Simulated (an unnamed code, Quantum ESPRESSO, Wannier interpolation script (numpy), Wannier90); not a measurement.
# MgTl: spin Hall conductivity from Wannier functions, part 2 of 2

Aim: the intrinsic spin Hall conductivity of MgTl and its change with filling.

Quantum ESPRESSO and Wannier90; PBE, plane waves, spinors with spin–orbit coupling; Wannier interpolation.

So far. Step 2 (Self-consistent run): The run, held to time reversal, converged; its Fermi energy lies at 9.54 eV on this program's zero.

The database entry behind the starting cell differs from later determinations by our own check (0.1 to 0.3 % short, probably kX units), so it need not match the best structure at ambient conditions.

## (7) Check of the interpolation

Level of this step: PBE plane-wave DFT on spinors with spin-orbit coupling, PseudoDojo norm-conserving fully relativistic potentials; Wannier interpolation (Wannier90).

Before any sum the model is held against the path.

Input file w.win:

```
(the same file with)
geninterp = true
```

The run is started by

```sh
$ OMP_NUM_THREADS=1 postw90.x w > geninterp.out
```

Log:

```text
[excerpt: banners, tables of k-points and intermediate centres left out]
                                    SYSTEM
                                    ------
                              Lattice Vectors (Ang)
                    a_1     3.628000   0.000000   0.000000
                    a_2     0.000000   3.628000   0.000000
                    a_3     0.000000   0.000000   3.628000
                   Unit Cell Volume:      47.75313  (Ang^3)
                        Reciprocal-Space Vectors (Ang^-1)
                    b_1     1.731859   0.000000   0.000000
                    b_2     0.000000   1.731859   0.000000
                    b_3     0.000000   0.000000   1.731859
 *----------------------------------------------------------------------------*
 |   Site       Fractional Coordinate          Cartesian Coordinate (Ang)     |
 +----------------------------------------------------------------------------+
 | mg   1   0.00000   0.00000   0.00000   |    0.00000   0.00000   0.00000    |
 | tl   1   0.50000   0.50000   0.50000   |    1.81400   1.81400   1.81400    |
 *----------------------------------------------------------------------------*
 *-------------------------------- POSTW90 -----------------------------------*
 |  Number of Wannier Functions               :                16             |
 |  Number of electrons per state             :                 1             |
 |  Scissor shift applied to conduction bands :             0.000             |
 |  Number of valence bands                   :       not defined             |
 |  Fermi energy (eV)                         :             0.000             |
 |  Output verbosity (1=low, 5=high)          :                 1             |
 |  Timing Level (1=low, 5=high)              :                 1             |
[... cut ...]
 |  Global interpolation k-points defined     :                 F             |
 *----------------------------------------------------------------------------*
 *----------------------------------------------------------------------------*
 *------------------------Generic Band Interpolation--------------------------*
 |  Compute Properties at given k-points      :                 T             |
 |  Calculate band gradients                  :                 F             |
 |  Write data into a single file             :                 T             |
 *----------------------------------------------------------------------------*
 *---------------------------------- K-MESH ----------------------------------*
 +----------------------------------------------------------------------------+
 |                    Distance to Nearest-Neighbour Shells                    |
 |                    ------------------------------------                    |
 |          Shell             Distance (Ang^-1)          Multiplicity         |
 |          -----             -----------------          ------------         |
 +----------------------------------------------------------------------------+
 | The b-vectors are chosen automatically                                     |
 | The following shells are used:                       1                     |
 +----------------------------------------------------------------------------+
 |                        Shell   # Nearest-Neighbours                        |
 |                        -----   --------------------                        |
 |                          1               6                                 |
 +----------------------------------------------------------------------------+
 | Completeness relation is fully satisfied [Eq. (B1), PRB 56, 12847 (1997)]  |
 +----------------------------------------------------------------------------+
 |                  b_k Vectors (Ang^-1) and Weights (Ang^2)                  |
 |                  ----------------------------------------                  |
 |            No.         b_k(x)      b_k(y)      b_k(z)        w_b           |
 |            ---        --------------------------------     --------        |
 +----------------------------------------------------------------------------+
 |                           b_k Directions (Ang^-1)                          |
 |                           -----------------------                          |
 |            No.           x           y           z                         |
 |            ---        --------------------------------                     |
 +----------------------------------------------------------------------------+
 Reading restart information from file w.chk :
 written on   at 20:26:17 ... done
 *---------------------------------------------------------------------------*
 |                      Generic Band Interpolation routines                  |
 *---------------------------------------------------------------------------*
 |                                All done.                                  |
 *---------------------------------------------------------------------------*
 *===========================================================================*
 *===========================================================================*
 All done: postw90 exiting
```

Hardware: 1 MPI rank of Arm Neoverse V2, shared host.

Wannier model against the run's bands. The electronic bands at the labelled points (eV, zero at the Fermi level; # counts the bands kept):

| point | #3 | #4 | #5 | #6 | #7 | #8 | #9 | #10 |
| --- | --- | --- | --- | --- | --- | --- | --- | --- |
| Γ | 1.62 | 1.62 | 2.85 | 2.85 | 2.85 | 2.85 | 3.54 | 3.54 |
| halfway | -1.88 | -1.88 | 2.91 | 2.91 | 3.71 | 3.71 | 5.31 | 5.31 |
| X | -4.89 | -4.89 | 4.67 | 4.67 | 5.28 | 5.28 | 6.07 | 6.07 |
| halfway | -4.07 | -4.07 | 0.36 | 0.36 | 2.83 | 2.83 | 6.35 | 6.35 |
| M | -2.87 | -2.87 | -2.28 | -2.28 | -0.20 | -0.20 | 6.93 | 6.93 |
| halfway | -1.39 | -1.39 | -0.80 | -0.80 | 4.50 | 4.50 | 5.84 | 5.84 |
| Γ | 1.62 | 1.62 | 2.85 | 2.85 | 2.85 | 2.85 | 3.54 | 3.54 |
| halfway | -0.89 | -0.89 | -0.24 | -0.24 | 0.22 | 0.22 | 5.62 | 5.62 |
| R | -1.12 | -1.12 | 0.19 | 0.19 | 0.19 | 0.19 | 2.09 | 2.09 |
| halfway | -3.27 | -3.27 | 0.78 | 0.78 | 1.66 | 1.66 | 3.12 | 3.12 |
| X | -4.89 | -4.89 | 4.67 | 4.67 | 5.28 | 5.28 | 6.07 | 6.07 |

The same for DFT:

| point | #3 | #4 | #5 | #6 | #7 | #8 | #9 | #10 |
| --- | --- | --- | --- | --- | --- | --- | --- | --- |
| Γ | 1.62 | 1.62 | 2.85 | 2.85 | 2.85 | 2.85 | 3.54 | 3.54 |
| X | -4.89 | -4.89 | 3.99 | 3.99 | 5.28 | 5.28 | 6.07 | 6.07 |
| M | -2.87 | -2.87 | -2.28 | -2.28 | -0.20 | -0.20 | 6.93 | 6.93 |
| Γ | 1.62 | 1.62 | 2.85 | 2.85 | 2.85 | 2.85 | 3.54 | 3.54 |
| R | -1.12 | -1.12 | 0.19 | 0.19 | 0.19 | 0.19 | 2.09 | 2.09 |
| X | -4.89 | -4.89 | 3.99 | 3.99 | 5.28 | 5.28 | 6.07 | 6.07 |

This step gave:

| Quantity | Value |
| --- | --- |
| miss along the path near the Fermi energy, r.m.s. | 0.0886 eV |
| miss along the path near the Fermi energy, largest | 0.2752 eV |

## (8) Berry-phase sums

The spin Berry curvature peaks sharply where spin–orbit coupling splits states near the Fermi energy, so the sum is repeated on finer meshes, and a temperature smooths the occupation step.

A script takes Wannier90's subspace and gauge as they are, with no iterations of its own, and reads the exact spin matrices. Pairs of states closer than 0.02 eV are damped in the spin and orbital sums (the key broadening serves the optics alone). Meshes are rounded to multiples of the Wannier mesh, and the results are averaged over the point group, which imposes its zeros and equalities. 

Input file berry.in:

```
seed = w
model = wannier90
reduce_mesh = true
fermi_energy = 9.54464
temperature = 300
threads = 2
electrons = 5
meshes = 28 28 28  56 56 56  88 88 88
outer_window = -0.18 25.89
frozen_window = -0.18 11.69
broadening = 0.1
```

The run is started by

```sh
$ python berry.py berry.in
```

Log:

```text
Wannier interpolation of Berry-phase quantities

 bands 34, functions 16, k-points 64 (4 4 4), neighbours 6
 states in the outer window: 16 to 32; frozen: 4 to 12
 subspace: Omega_I = 27.6060 A^2 [...]; least singular value of the projections 3.93e-01; [...]; share on the trial orbitals 0.9670
 total spread 42.4783 A^2
   n      centre (A)                     spread (A^2)
   1    0.0000    0.0000    0.0000     2.3842
   2    0.0000    0.0000    0.0000     2.3842
   3    0.0000    0.0000    0.0000     2.7956
   4    0.0000    0.0000    0.0000     2.7956
   5    0.0000    0.0000    0.0000     2.7955
   6    0.0000    0.0000    0.0000     2.7955
[...]
sums are averaged over 96 operations of the point group (48 with time reversal)
 Fermi level of the model for 5 electrons at 300 K: 9.5810 eV (+36 meV from the typed one)
 model ready after 1 s

 anomalous Hall conductivity at the Fermi level (S/cm)
   mesh            T = 0: yz          zx          xy    |  T: yz          zx          xy       seconds   points summed
   28   28   28          0.0         0.0         0.0  |         0.0         0.0         0.0       5.5     21952
   56   56   56          0.0         0.0         0.0  |         0.0         0.0         0.0       2.0      7680
   88   88   88          0.0         0.0         0.0  |         0.0         0.0         0.0       5.9     23296
 mesh 28 28 28: spin Hall z:xy x:yz y:zx      40.6      40.6      40.6; orbital     725.1     725.1     725.1; Nernst   0.000   0.000   0.000
 mesh 56 56 56: spin Hall z:xy x:yz y:zx      32.7      32.7      32.7; orbital     705.5     705.5     705.5; Nernst   0.000   0.000   0.000
 mesh 88 88 88: spin Hall z:xy x:yz y:zx      35.7      35.7      35.7; orbital     715.2     715.2     715.2; Nernst   0.000   0.000   0.000
 largest part removed by the averaging on the shifted mesh 28 28 28 (noise of model and mesh): ahc 0, shc 14, ohc 11

 at the Fermi level, T = 300 K: states below 5.000, density of states 0.700 /eV a cell
[...]
plasma energies xx yy zz (eV):    8.435    8.435    8.435
[...]
spin Hall conductivity ((hbar/e) S/cm); rows current, columns field
   x         0.0        0.0        0.0
             0.0        0.0       35.7
             0.0      -35.7        0.0
   y         0.0        0.0      -35.7
             0.0        0.0        0.0
            35.7        0.0        0.0
   z         0.0       35.7        0.0
           -35.7        0.0        0.0
             0.0        0.0        0.0
 orbital (atom-centred) Hall conductivity ((hbar/e) S/cm); rows current, columns field
   x         0.0        0.0        0.0
             0.0        0.0      715.2
             0.0     -715.2        0.0
   y         0.0        0.0     -715.2
             0.0        0.0        0.0
           715.2        0.0        0.0
   z         0.0      715.2        0.0
          -715.2        0.0        0.0
             0.0        0.0        0.0
[...]
done after 15 s
```

The job ended after 15 s (2 threads; peak memory 0.12 GiB).

The model misses the run's bands near the Fermi energy by more than 50 meV r.m.s. or 400 meV, so its sums are not taken as properties.

This step gave:

```
least singular value of the projections            : 0.3929
miss along the path near the Fermi energy, r.m.s.  : 0.0886 eV
miss along the path near the Fermi energy, largest : 0.2752 eV
```

## (9) Spin Hall conductivity by postw90

postw90 gives one component by its own formula, as a check of size and sign.

Input file w.win:

```
(the same file with)
berry = true
berry_task = shc
shc_method = qiao
berry_kmesh = 28 28 28
shc_alpha = 1
shc_beta = 2
shc_gamma = 3
kubo_adpt_smr = false
kubo_smr_fixed_en_width = 0.02
fermi_energy_min = 8.5446
fermi_energy_max = 10.5446
fermi_energy_step = 0.1
```

The run is started by

```sh
$ OMP_NUM_THREADS=1 mpirun -n 2 postw90.x w > shc.out
```

Log:

```text
[excerpt: banners, tables of k-points and intermediate centres left out]
                                    SYSTEM
                                    ------
                              Lattice Vectors (Ang)
                    a_1     3.628000   0.000000   0.000000
                    a_2     0.000000   3.628000   0.000000
                    a_3     0.000000   0.000000   3.628000
                   Unit Cell Volume:      47.75313  (Ang^3)
                        Reciprocal-Space Vectors (Ang^-1)
                    b_1     1.731859   0.000000   0.000000
                    b_2     0.000000   1.731859   0.000000
                    b_3     0.000000   0.000000   1.731859
 *----------------------------------------------------------------------------*
 |   Site       Fractional Coordinate          Cartesian Coordinate (Ang)     |
 +----------------------------------------------------------------------------+
 | mg   1   0.00000   0.00000   0.00000   |    0.00000   0.00000   0.00000    |
 | tl   1   0.50000   0.50000   0.50000   |    1.81400   1.81400   1.81400    |
 *----------------------------------------------------------------------------*
 *-------------------------------- POSTW90 -----------------------------------*
 |  Number of Wannier Functions               :                16             |
 |  Number of electrons per state             :                 1             |
 |  Scissor shift applied to conduction bands :             0.000             |
 |  Number of valence bands                   :       not defined             |
 |  Fermi energy     :      21 steps from    8.545 to   10.545 eV             |
 |  Output verbosity (1=low, 5=high)          :                 1             |
 |  Timing Level (1=low, 5=high)              :                 1             |
[... cut ...]
 +----------------------------------------------------------------------------+
 | Completeness relation is fully satisfied [Eq. (B1), PRB 56, 12847 (1997)]  |
 +----------------------------------------------------------------------------+
 |                  b_k Vectors (Ang^-1) and Weights (Ang^2)                  |
 |                  ----------------------------------------                  |
 |            No.         b_k(x)      b_k(y)      b_k(z)        w_b           |
 |            ---        --------------------------------     --------        |
 +----------------------------------------------------------------------------+
 |                           b_k Directions (Ang^-1)                          |
 |                           -----------------------                          |
 |            No.           x           y           z                         |
 |            ---        --------------------------------                     |
 +----------------------------------------------------------------------------+
 Reading restart information from file w.chk :
 written on   at 20:26:17 ... done
 Reading overlaps from w.mmn in get_AA_R
 Reading spin matrices from w.spn in get_SS_R : Created
 Reading spin matrices from w.spn in get_SHC_R : Created
 Reading overlaps from w.mmn in get_SHC_R
 Properties calculated in module  b e r r y
   * Spin Hall Conductivity
     Qiao's SHC (Phys.Rev.B 98.214402)
     Fermi energy scan
 Calculation started
   k-points       wall      diff
 Interpolation grid: 28 28 28
 Using fixed smearing
       fixed smearing width    0.020 eV
 Output data files related to Spin Hall conductivity:
   * w-shc-fermiscan.dat
 All done: postw90 exiting
```

T = 0 K, mesh [28, 28, 28]. The spin Hall conductivity, z:xy by shift of the Fermi energy, zero at the Fermi energy typed for the model:

| shift of the Fermi energy (eV) | spin Hall conductivity, z:xy ((hbar/e) S/cm) |
| --- | --- |
| -1.000 | -119 |
| -0.900 | -107 |
| -0.800 | -83 |
| -0.700 | -65.7 |
| -0.600 | 0.6 |
| -0.500 | 14.1 |
| -0.400 | 76 |
| -0.300 | 101 |
| -0.200 | 27.2 |
| -0.100 | 3.5 |
| 0.000 | -27.5 |
| 0.100 | -113 |
| 0.200 | -85.8 |
| 0.300 | -120 |
| 0.400 | -139 |
| 0.500 | -148 |
| 0.600 | -122 |
| 0.700 | -112 |
| 0.800 | -50.2 |
| 0.900 | 111 |
| 1.000 | 261 |

The scan is centred on the Fermi energy typed for the model. At zero temperature and on this coarse mesh it is a rough check.

## (10) What came out

```
Hall conductivities : none obtained
```

What this shows: No Hall value is taken from this chain: the model missed its limits, as told above.

[Logs and program files are shortened in this print: banners, set-up blocks, solver, clock and traceback lines can be left out without a mark of their own.]

[Logs are printed without paths, hosts, clocks, repeated set-up lines and the standing remarks that a program may print on its own settings, such as how far it seeks lower states.]

[Hosts, paths, dates, database ids (printed as entryN), source tags and the programs' standing remarks are cut or masked in the printed files.]

[Where a cell is said to come from a database of computed structures, the database is the Materials Project.]

[Lattice constants of own cells that a recipe calls measured were typed without a cited source.]

[This study's Quantum ESPRESSO runs used version 7.5.]
